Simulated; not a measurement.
# The vacancy V_O (site 1) in HfO2 (P2_1/c) at charge +1

Wanted: the geometry of V_O (site 1) at charge +1 in HfO2 (P2_1/c), and the states that it brings. We take a cell of 24 host atoms with 1 O taken out.

Calculated with an electronic-structure code; plane-wave PAW DFT, r2SCAN; relaxation and single points of a defect supercell at fixed charge in a uniform background.

### 1. The starting structure

The cell holds 23 atoms: 8 Hf and 15 O. Its edges and angles: a = 7.409 Å, b = 6.731 Å, c = 7.281 Å, α = 63.7°, β = 65.5°, γ = 61.8°. It derives from HfO2 (space group P2_1/c). Nearest the centre at fractional (0.530, 0.626, 0.304): Hf6 at 2.04 Å, Hf7 at 2.05 Å, Hf4 at 2.14 Å, O10 at 2.53 Å, O22 at 2.57 Å, O20 at 2.79 Å, O21 at 2.79 Å, O17 at 2.83 Å. The cell carries charge +1.

The host's dielectric constants go in as inputs: principal values (4.69, 5.07, 5.10) for the electrons alone, principal values (14.94, 18.84, 20.97) with the ions, from a response run on this crystal (DFPT, PBEsol) at that run's own cell.

The cell's shortest repeat is 6.7 Å.

The total moment is held at 1 μB.

### 2. Relaxing the atoms, r2SCAN

Each atom starts 0.05 Å or so off its site in a random direction. Forces are taken at one point at (¼, ¼, ¼). The cell holds 1 electron fewer than the neutral one, with a uniform background that keeps it neutral on the whole. The electron count is odd, so at least one spin is unpaired; this run locks the moment at 1 μB.

Input file qp1_M1.relax/input.yaml:

```yaml
crystal:
  lattice:
    - [-0.87521973, 5.18131446, 5.22383692]
    - [4.23950636, 0.0, 5.22822711]
    - [5.1147261, 5.18131446, 0.00439019]
  atoms:
    - { symbol: Hf, position: [0.44512839, 0.26313306, 0.01304429] }
    - { symbol: Hf, position: [0.94512839, 0.76313306, 0.51304429] }
    - { symbol: Hf, position: [0.01304429, 0.77869425, 0.94512839] }
    - { symbol: Hf, position: [0.51304429, 0.27869425, 0.44512839] }
    - { symbol: Hf, position: [0.05487161, 0.23686694, 0.48695571] }
    - { symbol: Hf, position: [0.55487161, 0.73686694, 0.98695571] }
    - { symbol: Hf, position: [0.48695571, 0.72130575, 0.55487161] }
    - { symbol: Hf, position: [0.98695571, 0.22130575, 0.05487161] }
    - { symbol: O, position: [0.13639828, 0.84202371, 0.60597331] }
    - { symbol: O, position: [0.63639828, 0.34202371, 0.10597331] }
    - { symbol: O, position: [0.10597331, 0.41560471, 0.13639828] }
    - { symbol: O, position: [0.60597331, 0.91560471, 0.63639828] }
    - { symbol: O, position: [0.36360172, 0.65797629, 0.89402669] }
    - { symbol: O, position: [0.86360172, 0.15797629, 0.39402669] }
    - { symbol: O, position: [0.39402669, 0.08439529, 0.36360172] }
    - { symbol: O, position: [0.89402669, 0.58439529, 0.86360172] }
    - { symbol: O, position: [0.30389799, 0.04036516, 0.0295775] }
    - { symbol: O, position: [0.80389799, 0.54036516, 0.5295775] }
    - { symbol: O, position: [0.0295775, 0.12615934, 0.80389799] }
    - { symbol: O, position: [0.19610201, 0.45963484, 0.4704225] }
    - { symbol: O, position: [0.69610201, 0.95963484, 0.9704225] }
    - { symbol: O, position: [0.4704225, 0.37384066, 0.69610201] }
    - { symbol: O, position: [0.9704225, 0.87384066, 0.19610201] }
  host:
    repeats: [1, 1, 1]
    atoms:
      - { symbol: Hf, position: [0.44512839, 0.26313306, 0.01304429] }
      - { symbol: Hf, position: [0.94512839, 0.76313306, 0.51304429] }
      # ... 22 more atoms of the perfect host
total_charge: 1
basis:
  ecutwfc: 500
  xc_grid: 2
hamiltonian:
  xc: r2scan
  pseudopotentials: { kind: paw, paw: { folder: soft_1 } }
kpoints:
  mp_grid: { grid: [1, 1, 1], shift: [0.25, 0.25, 0.25] }
magnetization:
  spin_polarized: true
  initial_magnetization: 1
  spin_locking: { lock_magnetization: hard }
scf:
  occupations: { method: fixed }
  max_iter: 100
output:
  forces: true
  charged_corrections:
    epsilon: [[5.04, 0.0, 0.14], [0.0, 5.07, 0.0], [0.14, 0.0, 4.75]]
    static_epsilon: [[20.65, 0.0, 1.35], [0.0, 18.84, 0.0], [1.35, 0.0, 15.26]]
    defect_position: [0.529578, 0.626159, 0.303898]
relax:
  f_tol: 0.02
  max_steps: 80
  random_displacement: { amplitude: 0.05, seed: 1023 }
checkpoint:
  write: "../qp1_M1.relax.run"
  compress: false
  write_wavefunctions: true
  write_every: 100000
```

On the command line:

```console
$ dft run input.yaml --threads 4 --pin off --max-ram 7536MiB --backend cpu --events-out ev --progress --plain --runs-dir out
```

Numbers of over 12 decimals in the logs are rounded to 6 here.

What it wrote:

```text
[... repeated set-up lines and file paths are left out, and long positions are rounded to six places ...]
Warning: This run holds its total moment fixed (magnetization.spin_locking.lock_magnetization: hard) and mixes its density by anderson or broyden (scf.mixing.algorithm, typed or taken by auto). [...]
Engine: dft, aarch64-unknown-linux-gnu
Pseudopotentials: kind: paw
Pseudopotential: Hf, paw, valence charge 26, recommended cutoff 500 eV (meta_gga), soft_1/Hf.paw
Pseudopotential: O, paw, valence charge 6, recommended cutoff 500 eV (meta_gga), soft_1/O.paw
Functional definition: r2SCAN
  parameter k0 = 0.174
  parameter k1 = 0.065
  parameter a1 = 4.9479
  exchange = r2scan_x(k0 = k0, k1 = k1, a1 = a1)
  correlation = r2scan_c
Crystal: 23 atoms, lattice volume = 276.914 Å³
Basis set: ecut = 500 eV, 7031 PW (Γ), exchange–correlation on 120×100×108 points (8 copies of the dense FFT grid, shifted against one another)
Bands: 179, of which v1, the nominal top of the filled ones, is band 149 counted from 1 (148 counted from 0)
Symmetry: 1 space group operations
k-points: 1
Non-local potential: Hf, projectors of the file, l = 0: 3, l = 1: 2, l = 2: 2, l = 3: 3
Non-local potential: O, projectors of the file, l = 0: 2, l = 1: 2, l = 2: 1
PAW form: soft (Blöchl's): semilocal exchange-correlation on the pseudo side does not see the compensation charge
PAW frozen core: Hf, regenerated for the run's functional (the file was generated under x = pbe(κ = 0.804, μ = 0.219515), c = pbe(β = 0.066725))
PAW frozen core: O, regenerated for the run's functional (the file was generated under x = pbe(κ = 0.804, μ = 0.219515), c = pbe(β = 0.066725))
PAW one-centre angular grid: Hf, 974 points (default); XC on 224 Gauss nodes
PAW one-centre angular grid: O, 302 points (default); XC on 160 Gauss nodes
Initial density: superposition of atomic densities (chi_scale 0.1, normalization cell, long waves kept (reshape's long-wave potential 0.12 eV rms))
Starting moments: Σ|m| = 1 μB on 23 of 23 sites
Initial wavefunctions: pseudopotential atomic-orbital guess
Functional: x = r2scan, c = r2scan; τ floored in thin density (d = 2e-4 eV/Å³)
SCF iter   1: F=—  HF=-134464.644284 eV  |F-HF|=—  |Δ(HF+E_count)|=         —  Δρ=5.28e-2 (↑4.97e-2 ↓5.28e-2)  dr2=2.44e1  dr2_τ=3.00e-1  dr2_m=9.02e-2  M=1.000 μB ∫|m|=1.060 μB  β_m=1.20  ethr=3.10e-3  ⟨swp⟩=4.0  Hψ=966  notcnv=0  defer=48
preconditioner: auto → Resta (q_TF=auto, 2.760 Å⁻¹)  ε∞=4.4  [insulator: Δε(μ)=1.870 eV  Ē_g=20.272 eV  n_scr=100 (ndim 8)  ℏωp=37.4 eV  f_vac=0.014  ε∞_Penn≈4.4]
spin=Collinear: Resta preconditioning applied to the charge; magnetization (m = ρ↑ − ρ↓) channel mixes plain (no charge-response kernel on spin).
SCF iter   2: F=—  HF=-134461.101746 eV  |F-HF|=—  |Δ(HF+E_count)|=    3.54e0  Δρ=3.37e-2 (↑3.33e-2 ↓3.37e-2)  dr2=1.08e1  dr2_τ=1.20e-1  dr2_m=2.22e-3  M=1.000 μB ∫|m|=1.117 μB  β_m=1.20  ethr=3.10e-3  ⟨swp⟩=2.5  Hψ=657  notcnv=0  defer=52  κ⁻¹=1.0e0(r=1)
SCF iter   3: F=—  HF=-134459.445801 eV  |F-HF|=—  |Δ(HF+E_count)|=    1.66e0  Δρ=1.52e-2 (↑1.52e-2 ↓1.46e-2)  dr2=2.45e0  dr2_τ=5.25e-2  dr2_m=2.39e-3  M=1.000 μB ∫|m|=1.064 μB  β_m=1.20  ethr=3.10e-3  ⟨swp⟩=2.5  Hψ=657  notcnv=0  defer=52  κ⁻¹=1.1e-1(r=2)
SCF iter   4: F=—  HF=-134459.130378 eV  |F-HF|=—  |Δ(HF+E_count)|=   3.15e-1  Δρ=5.53e-3 (↑5.53e-3 ↓5.26e-3)  dr2=2.94e-1  dr2_τ=3.78e-3  dr2_m=1.04e-3  M=1.000 μB ∫|m|=1.054 μB  β_m=1.20  ethr=8.24e-4  ⟨swp⟩=3.0  Hψ=614  notcnv=0  defer=57  κ⁻¹=1.5e-2(r=3)
SCF iter   5: F=—  HF=-134459.228087 eV  |F-HF|=—  |Δ(HF+E_count)|=   9.77e-2  Δρ=4.05e-3 (↑3.92e-3 ↓4.05e-3)  dr2=1.12e-1  dr2_τ=2.35e-3  dr2_m=1.84e-4  M=1.000 μB ∫|m|=1.051 μB  β_m=1.20  ethr=9.90e-5  ⟨swp⟩=2.5  Hψ=609  notcnv=0  defer=57  κ⁻¹=2.2e-3(r=4)
SCF iter   6: F=—  HF=-134459.269432 eV  |F-HF|=—  |Δ(HF+E_count)|=   4.13e-2  Δρ=1.39e-3 (↑1.39e-3 ↓1.39e-3)  dr2=1.69e-2  dr2_τ=2.66e-4  dr2_m=1.75e-4  M=1.000 μB ∫|m|=1.052 μB  β_m=1.20  ethr=3.78e-5  ⟨swp⟩=2.5  Hψ=653  notcnv=0  defer=57  κ⁻¹=8.7e-4(r=5)
SCF iter   7: F=—  HF=-134459.259279 eV  |F-HF|=—  |Δ(HF+E_count)|=   1.02e-2  Δρ=5.54e-4 (↑5.54e-4 ↓5.52e-4)  dr2=2.45e-3  dr2_τ=6.53e-5  dr2_m=1.34e-5  M=1.000 μB ∫|m|=1.051 μB  β_m=1.20  ethr=5.68e-6  ⟨swp⟩=3.5  Hψ=608  notcnv=0  defer=57  κ⁻¹=1.4e-4(r=6)
SCF iter   8: F=—  HF=-134459.265447 eV  |F-HF|=—  |Δ(HF+E_count)|=   6.17e-3  Δρ=3.80e-4 (↑3.80e-4 ↓3.78e-4)  dr2=9.39e-4  dr2_τ=3.04e-5  dr2_m=2.54e-6  M=1.000 μB ∫|m|=1.050 μB  β_m=1.20  ethr=8.24e-7  ⟨swp⟩=2.5  Hψ=633  notcnv=0  defer=57  κ⁻¹=3.4e-5(r=7)
SCF iter   9: F=—  HF=-134459.268200 eV  |F-HF|=—  |Δ(HF+E_count)|=   2.75e-3  Δρ=2.36e-4 (↑2.36e-4 ↓2.35e-4)  dr2=3.25e-4  dr2_τ=8.13e-6  dr2_m=6.22e-7  M=1.000 μB ∫|m|=1.050 μB  β_m=1.20  ethr=3.16e-7  ⟨swp⟩=2.0  Hψ=607  notcnv=0  defer=57  κ⁻¹=7.7e-6(r=8)
SCF iter  10: F=—  HF=-134459.268499 eV  |F-HF|=—  |Δ(HF+E_count)|=   2.99e-4  Δρ=1.15e-4 (↑1.14e-4 ↓1.15e-4)  dr2=7.29e-5  dr2_τ=1.11e-6  dr2_m=1.42e-7  M=1.000 μB ∫|m|=1.050 μB  β_m=1.20  ethr=1.10e-7  ⟨swp⟩=2.0  Hψ=604  notcnv=0  defer=57  κ⁻¹=2.2e-6(r=8)
SCF iter  11: F=—  HF=-134459.268532 eV  |F-HF|=—  |Δ(HF+E_count)|=   3.36e-5  Δρ=3.49e-5 (↑3.49e-5 ↓3.41e-5)  dr2=8.82e-6  dr2_τ=1.58e-7  dr2_m=1.10e-7  M=1.000 μB ∫|m|=1.050 μB  β_m=1.20  ethr=3.37e-9  ⟨swp⟩=3.0  Hψ=1248  notcnv=0  κ⁻¹=3.4e-6(r=8)
SCF iter  12: F=-134459.268554 eV  HF=-134459.268548 eV  |F-HF|=6.32e-6  |Δ(HF+E_count)|=   1.57e-5  Δρ=1.83e-5 (↑1.78e-5 ↓1.83e-5)  dr2=1.80e-6  dr2_τ=5.13e-8  dr2_m=7.15e-9  M=1.000 μB ∫|m|=1.050 μB  ethr=2.97e-9  ⟨swp⟩=4.0  Hψ=1039  notcnv=0
SCF 1 converged in 12 iterations: F = -134459.268554 eV  dr2 = 1.80e-6
  greatest PAW one-centre occupation: 0.999 electrons in one spin orbital (limit 2), on the Hf atom at site 1 (counted from 0), in its partial waves of l = 3
relax step   1: F+E_penalty+E_count = -134459.26855437 eV  Δ(F+E_penalty+E_count) = +0.000e0 eV  max|allowed force component| = 2.250e0 eV/Å  Δτ_max = 0.0000 Å  (12 SCF iters, dr2 threshold 1.00e-5 eV, accepted)
[... the SCF cycles and remarks between the steps are left out from here to the last step ...]
relax step   2: F+E_penalty+E_count = -134459.86356059 eV  Δ(F+E_penalty+E_count) = -5.950e-1 eV  max|allowed force component| = 1.538e0 eV/Å  Δτ_max = 0.1838 Å  (9 SCF iters, dr2 threshold 1.00e-4 eV, accepted)
relax step   3: F+E_penalty+E_count = -134460.23083832 eV  Δ(F+E_penalty+E_count) = -3.673e-1 eV  max|allowed force component| = 2.740e-1 eV/Å  Δτ_max = 0.1313 Å  (8 SCF iters, dr2 threshold 1.00e-4 eV, accepted)
[...]
SCF iter   2: F=—  HF=-134460.253633 eV  |F-HF|=—  |Δ(HF+E_count)|=   4.24e-7  Δρ=1.21e-5 (↑1.20e-5 ↓1.21e-5)  dr2=5.42e-7  dr2_τ=9.96e-9  dr2_m=5.57e-11  M=1.000 μB ∫|m|=1.047 μB  β_m=1.20  ethr=2.75e-10  ⟨swp⟩=1.5  Hψ=307  notcnv=0  defer=57  κ⁻¹=1.0e0(r=1)
SCF iter   3: F=—  HF=-134460.253634 eV  |F-HF|=—  |Δ(HF+E_count)|=   5.15e-7  Δρ=2.67e-6 (↑2.67e-6 ↓2.65e-6)  dr2=6.50e-8  dr2_τ=7.94e-10  dr2_m=5.87e-10  M=1.000 μB ∫|m|=1.047 μB  β_m=1.20  ethr=3.37e-11  ⟨swp⟩=2.5  Hψ=1265  notcnv=0  κ⁻¹=2.8e-2(r=2)
SCF iter   4: F=-134460.253634 eV  HF=-134460.253634 eV  |F-HF|=1.34e-8  |Δ(HF+E_count)|=   1.58e-8  Δρ=1.64e-6 (↑1.64e-6 ↓1.54e-6)  dr2=1.54e-8  dr2_τ=2.65e-10  dr2_m=2.13e-10  M=1.000 μB ∫|m|=1.047 μB  ethr=2.19e-11  ⟨swp⟩=3.0  Hψ=960  notcnv=0
SCF 6 converged in 4 iterations: F = -134460.253634 eV  dr2 = 1.54e-8
relax step   6: F+E_penalty+E_count = -134460.25363359 eV  Δ(F+E_penalty+E_count) = -1.345e-7 eV  max|allowed force component| = 1.827e-2 eV/Å  Δτ_max = 0.0000 Å  (4 SCF iters, accepted)
NSCF: frozen V_eff on 1 k-points
the band table was solved once a step of the walk had ended and its energy, with any forces and stress, was formed, with the checks that follow a solve (1566 applications of the Hamiltonian). They found nothing against the state; [...]
iter 1 solved again at ethr=5.19e-12 eV; its pass at ethr=3.10e-3 eV (dr2=1.54e-8 eV) is discarded
SCF iter   1: F=—  HF=-134460.253634 eV  |F-HF|=—  |Δ(HF+E_count)|=         —  Δρ=1.64e-6 (↑1.64e-6 ↓1.54e-6)  dr2=1.54e-8  dr2_τ=2.65e-10  dr2_m=2.13e-10  M=1.000 μB ∫|m|=1.047 μB  β_m=1.20  ethr=5.19e-12  ⟨swp⟩=2.0  Hψ=1010  notcnv=0
SCF iter   2: F=-134460.253634 eV  HF=-134460.253634 eV  |F-HF|=9.95e-9  |Δ(HF+E_count)|=   8.56e-9  Δρ=1.28e-6 (↑1.27e-6 ↓1.28e-6)  dr2=9.23e-9  dr2_τ=1.33e-10  dr2_m=7.41e-12  M=1.000 μB ∫|m|=1.047 μB  ethr=5.19e-12  ⟨swp⟩=3.0  Hψ=954  notcnv=0
SCF 7 converged in 2 iterations: F = -134460.253634 eV  dr2 = 9.23e-9
NSCF: frozen V_eff on 1 k-points
the band table was solved once a step of the walk had ended and its energy, with any forces and stress, was formed, with the checks that follow a solve (1180 applications of the Hamiltonian). They found nothing against the state; [...]
SCF converged after 2 iterations
Stability not checked: this state was not tested for a lower state beside it, because the mixer in use, unlike msr1, does not test its closes by its own steps (another_mixer; see scf.mixing.algorithm and scf.lower_state_search)
Magnetization: 1.0000 μB (149.0000 up, 148.0000 down)
Absolute magnetization: 1.0471 μB (∫|ρ↑−ρ↓|, with the PAW one-centre terms)
Spin contamination: 0.0017 ħ² per cell (⟨S²⟩ above its minimum at these occupations)
Per-site moments (μB) at R_I (Å): [(0.00477623, 0.846557), (0.000800248, 0.833046), (0.000907385, 0.840666), [... 20 left out ...]
Free energy (F): -134460.253634 eV
Harris-Foulkes:  -134460.253634 eV  (|F-HF|=9.95e-9)
Internal energy: -134460.253634 eV  (E = F + TS)
E sigma→0 (E₀):  -134460.253634 eV
Fermi energy:    14.613952 (↑ 14.613952, ↓ 12.036977) eV
--- Per-component energies (eV) ---
  E_band       = -683.354402
  E_kinetic    = 5768.848818
  E_local      = -59783.385174  (includes V_loc(G=0)·N_el)
  E_nonlocal   = 1258.655161
  E_hartree    = 28418.034316
  E_xc         = -3073.568140
  E_vxc        = -3765.773593  (∫ρ·V_xc dr)
  E_paw        = -64251.790029  (= ΣΔE_a)
  E_vpaw       = -1205.698474  (= ΣTr[D̂ρ^β])
  E_aug_tail   = 0.004739  (compensation charges beyond the density's cutoff)
  E_vtau       = 207.922048  (kinetic-family band-sum trace: ∫τ·v_τ [+ j·A + Jᵃ·Aᵃ] dr)
  E_ewald      = -42799.146641
  E_core_change = 2.093316  (= ΣΔE_core)
  E_smearing   = -0.000000  (= −TS)
  E_closure    = 0.000000  (closes the sum)
  E_deformation_potential = 21.833256  (in the stress; not in F)
  Σ components = -134460.253634   (vs F -134460.253634, Δ=0.00e0)
--- Forces (eV/Å), atoms counted from 1 ---
  atom   1  Hf    -0.00727135    -0.00598477     0.01071469
  atom   2  Hf     0.00490283     0.00772189     0.00231540
  atom   3  Hf     0.00848542    -0.00348119     0.00386815
  atom   4  Hf     0.00359187     0.01003237    -0.00725977
  atom   5  Hf     0.00538258     0.00629657    -0.00471800
  atom   6  Hf     0.00526015     0.00706667     0.00550594
  atom   7  Hf    -0.00156678     0.00627044    -0.00200373
  atom   8  Hf    -0.01831467    -0.01288849     0.00644550
  atom   9  O     -0.00513461     0.00005502    -0.01217886
  atom  10  O     -0.00420164     0.00926111     0.01364892
  atom  11  O     -0.01368008     0.00265253    -0.00312547
  atom  12  O     -0.00641059     0.00789578    -0.00787663
  atom  13  O      0.00604458    -0.00651360     0.00626711
  atom  14  O      0.01283503     0.00289105    -0.00989118
  atom  15  O      0.00596026     0.00833450    -0.00054023
  atom  16  O     -0.00200757     0.00277253     0.00791183
  atom  17  O      0.00374576    -0.00217718    -0.00472757
  atom  18  O      0.00181875    -0.01495916     0.00577884
  atom  19  O      0.00542856    -0.00289722     0.01479125
  atom  20  O     -0.00465210    -0.01395883     0.00087302
  atom  21  O      0.00470770     0.00167181    -0.00805929
  atom  22  O     -0.00711974    -0.00909783    -0.00751331
  atom  23  O      0.00123738    -0.00194929    -0.00853580
  max |Σ_I F_I| component: 1.69e-3 eV/Å
--- Charged-cell corrections in eV (Makov–Payne, q = +1.000 e, ε = [[20.650, 0.000, 1.350], [0.000, 18.840, 0.000], [1.350, 0.000, 15.260]]) ---
  F (periodic)     = -134460.253634  (uncorrected; the corrections below are reported, never added to it)
  E_corr1          = +0.175695  (monopole, q²α_M/2ε̄L, of the cell on which ε is isotropic)
  F Makov-Payne    = -134460.077939  (F + E_corr1; no measured alignment; for a localised charge, not one spread in a band: unchecked)
  no potential alignment in this run, which stands beside a crystal: run the host's input off dft write-host-input, and read the two finished runs by dft place-levels (neither reads a slab, a wire or a sheet, whose cell leaves a vacuum)
--- Band table (eV) ---
  k-point 0 ↑: bands = ["-49.7610", "-49.7543", "-49.7251", "-49.6180", [... 171 left out ...] "20.9058", "21.1215", "21.2906", "21.3907"]
  k-point 0 ↓: bands = ["-49.7511", "-49.7051", "-49.6762", "-49.6173", [... 171 left out ...] "20.9579", "21.1621", "21.3304", "21.4576"]
--- Relaxed structure (6 steps of the walk, 6 accepted, 0 SCFs on fresh bases) ---
  F+E_penalty+E_count = -134460.25363359 eV   max|allowed force component| = 1.827e-2 eV/Å
  atoms:
    - { symbol: Hf, position: [0.444615, 0.263953, 0.016734] }
    - { symbol: Hf, position: [0.953781, 0.757428, 0.507763] }
    - { symbol: Hf, position: [0.010334, 0.778719, 0.945211] }
    - { symbol: Hf, position: [0.517961, 0.262810, 0.451108] }
    - { symbol: Hf, position: [0.056245, 0.234683, 0.485073] }
    - { symbol: Hf, position: [0.558867, 0.740873, 0.974524] }
    - { symbol: Hf, position: [0.484517, 0.720416, 0.565360] }
    - { symbol: Hf, position: [0.991546, 0.219400, 0.053513] }
    - { symbol: O, position: [0.138096, 0.840133, 0.604409] }
    - { symbol: O, position: [0.625712, 0.362762, 0.116758] }
    - { symbol: O, position: [0.110208, 0.415198, 0.132475] }
    - { symbol: O, position: [0.603257, 0.911211, 0.642271] }
    - { symbol: O, position: [0.366063, 0.656353, 0.891072] }
    - { symbol: O, position: [0.862476, 0.157299, 0.395614] }
    - { symbol: O, position: [0.399952, 0.076263, 0.362266] }
    - { symbol: O, position: [0.893973, 0.583478, 0.863934] }
    - { symbol: O, position: [0.305084, 0.024235, 0.050572] }
    - { symbol: O, position: [0.801037, 0.534155, 0.533740] }
    - { symbol: O, position: [0.048399, 0.121545, 0.799518] }
    - { symbol: O, position: [0.205894, 0.468848, 0.449792] }
    - { symbol: O, position: [0.695286, 0.964276, 0.964346] }
    - { symbol: O, position: [0.463838, 0.377881, 0.690484] }
    - { symbol: O, position: [0.949370, 0.884494, 0.196420] }
```

Run time: 61 s. Hardware: 4 threads of Arm Neoverse V2, shared host; peak memory 1.2 GiB.

Step by step:

```tsv
step	energy less that of the first step (eV)	largest force component (eV/Å)
1	0.0000	2.2496
2	-0.5950	1.5383
3	-0.9623	0.2740
4	-0.9751	0.1573
5	-0.9851	0.0188
6	-0.9851	0.0183
```

The atoms that moved most (Å, from the sites as typed, ahead of the random displacement, the mean shift of all atoms taken out):

```tsv
atom	dx	dy	dz	length
O10	0.157	-0.002	0.053	0.166
O17	0.042	0.112	-0.078	0.143
O23	0.070	-0.110	-0.054	0.141
O20	-0.071	-0.059	0.100	0.136
O19	-0.054	0.072	0.074	0.117
Hf4	-0.037	0.054	-0.057	0.086
Hf6	-0.046	-0.047	0.042	0.078
Hf7	0.057	0.039	-0.017	0.071
```

Final coordinates:

```xyz
23
Lattice="-0.8752 5.1813 5.2238 4.2395 0.0000 5.2282 5.1147 5.1813 0.0044" Properties=species:S:1:pos:R:3 pbc="T T T"
Hf    0.8155    2.3904    3.7027
Hf    4.9734    7.5727    8.9446
Hf    8.1268    4.9510    4.1295
Hf    2.9682    5.0211    4.0818
Hf    3.4267    2.8047    1.5229
Hf    7.6362    7.9450    6.7972
Hf    5.5218    5.4397    6.3000
Hf    0.3360    5.4148    6.3270
O     6.5323    3.8472    5.1165
O     1.5875    3.8470    5.1657
O     2.3414    1.2574    2.7470
O     6.6201    6.4535    7.9182
O     7.0198    6.5136    5.3477
O     1.9355    6.5186    5.3296
O     1.8262    3.9493    2.4896
O     6.1100    9.1083    7.7243
O     0.0944    1.8428    1.7206
O     4.2934    6.9159    6.9795
O     4.5622    4.3933    0.8918
O     4.1080    3.3973    3.5288
O     8.4119    8.5991    8.6777
O     4.7277    5.9809    4.4017
O     3.9235    5.9367    9.5846
```

The largest force component ends at 0.0183 eV/Å, within the tolerance of 0.02 eV/Å. The energy fell by 0.99 eV, counted from the randomly displaced start.

The atoms nearest to the centre after the run:

```tsv
atom	distance (Å)
Hf7	2.116
Hf6	2.117
Hf4	2.222
O10	2.376
O22	2.533
O20	2.701
O17	2.702
O18	2.815
O21	2.818
```

[end of part 1 of 2]

[Logs are printed without paths, hosts, clocks, repeated set-up lines and the standing remarks that a program may print on its own settings, such as how far it seeks lower states.]

[Hosts, paths, dates, database ids (printed as entryN), source tags and the programs' standing remarks are cut or masked in the printed files.]

[A defect's name tells the site on which it was built; relaxed atoms can leave that site.]

[For some hosts the program warned that the k-mesh of the response run may be too coarse for force constants and the static dielectric constant; such warnings are not shown here.]
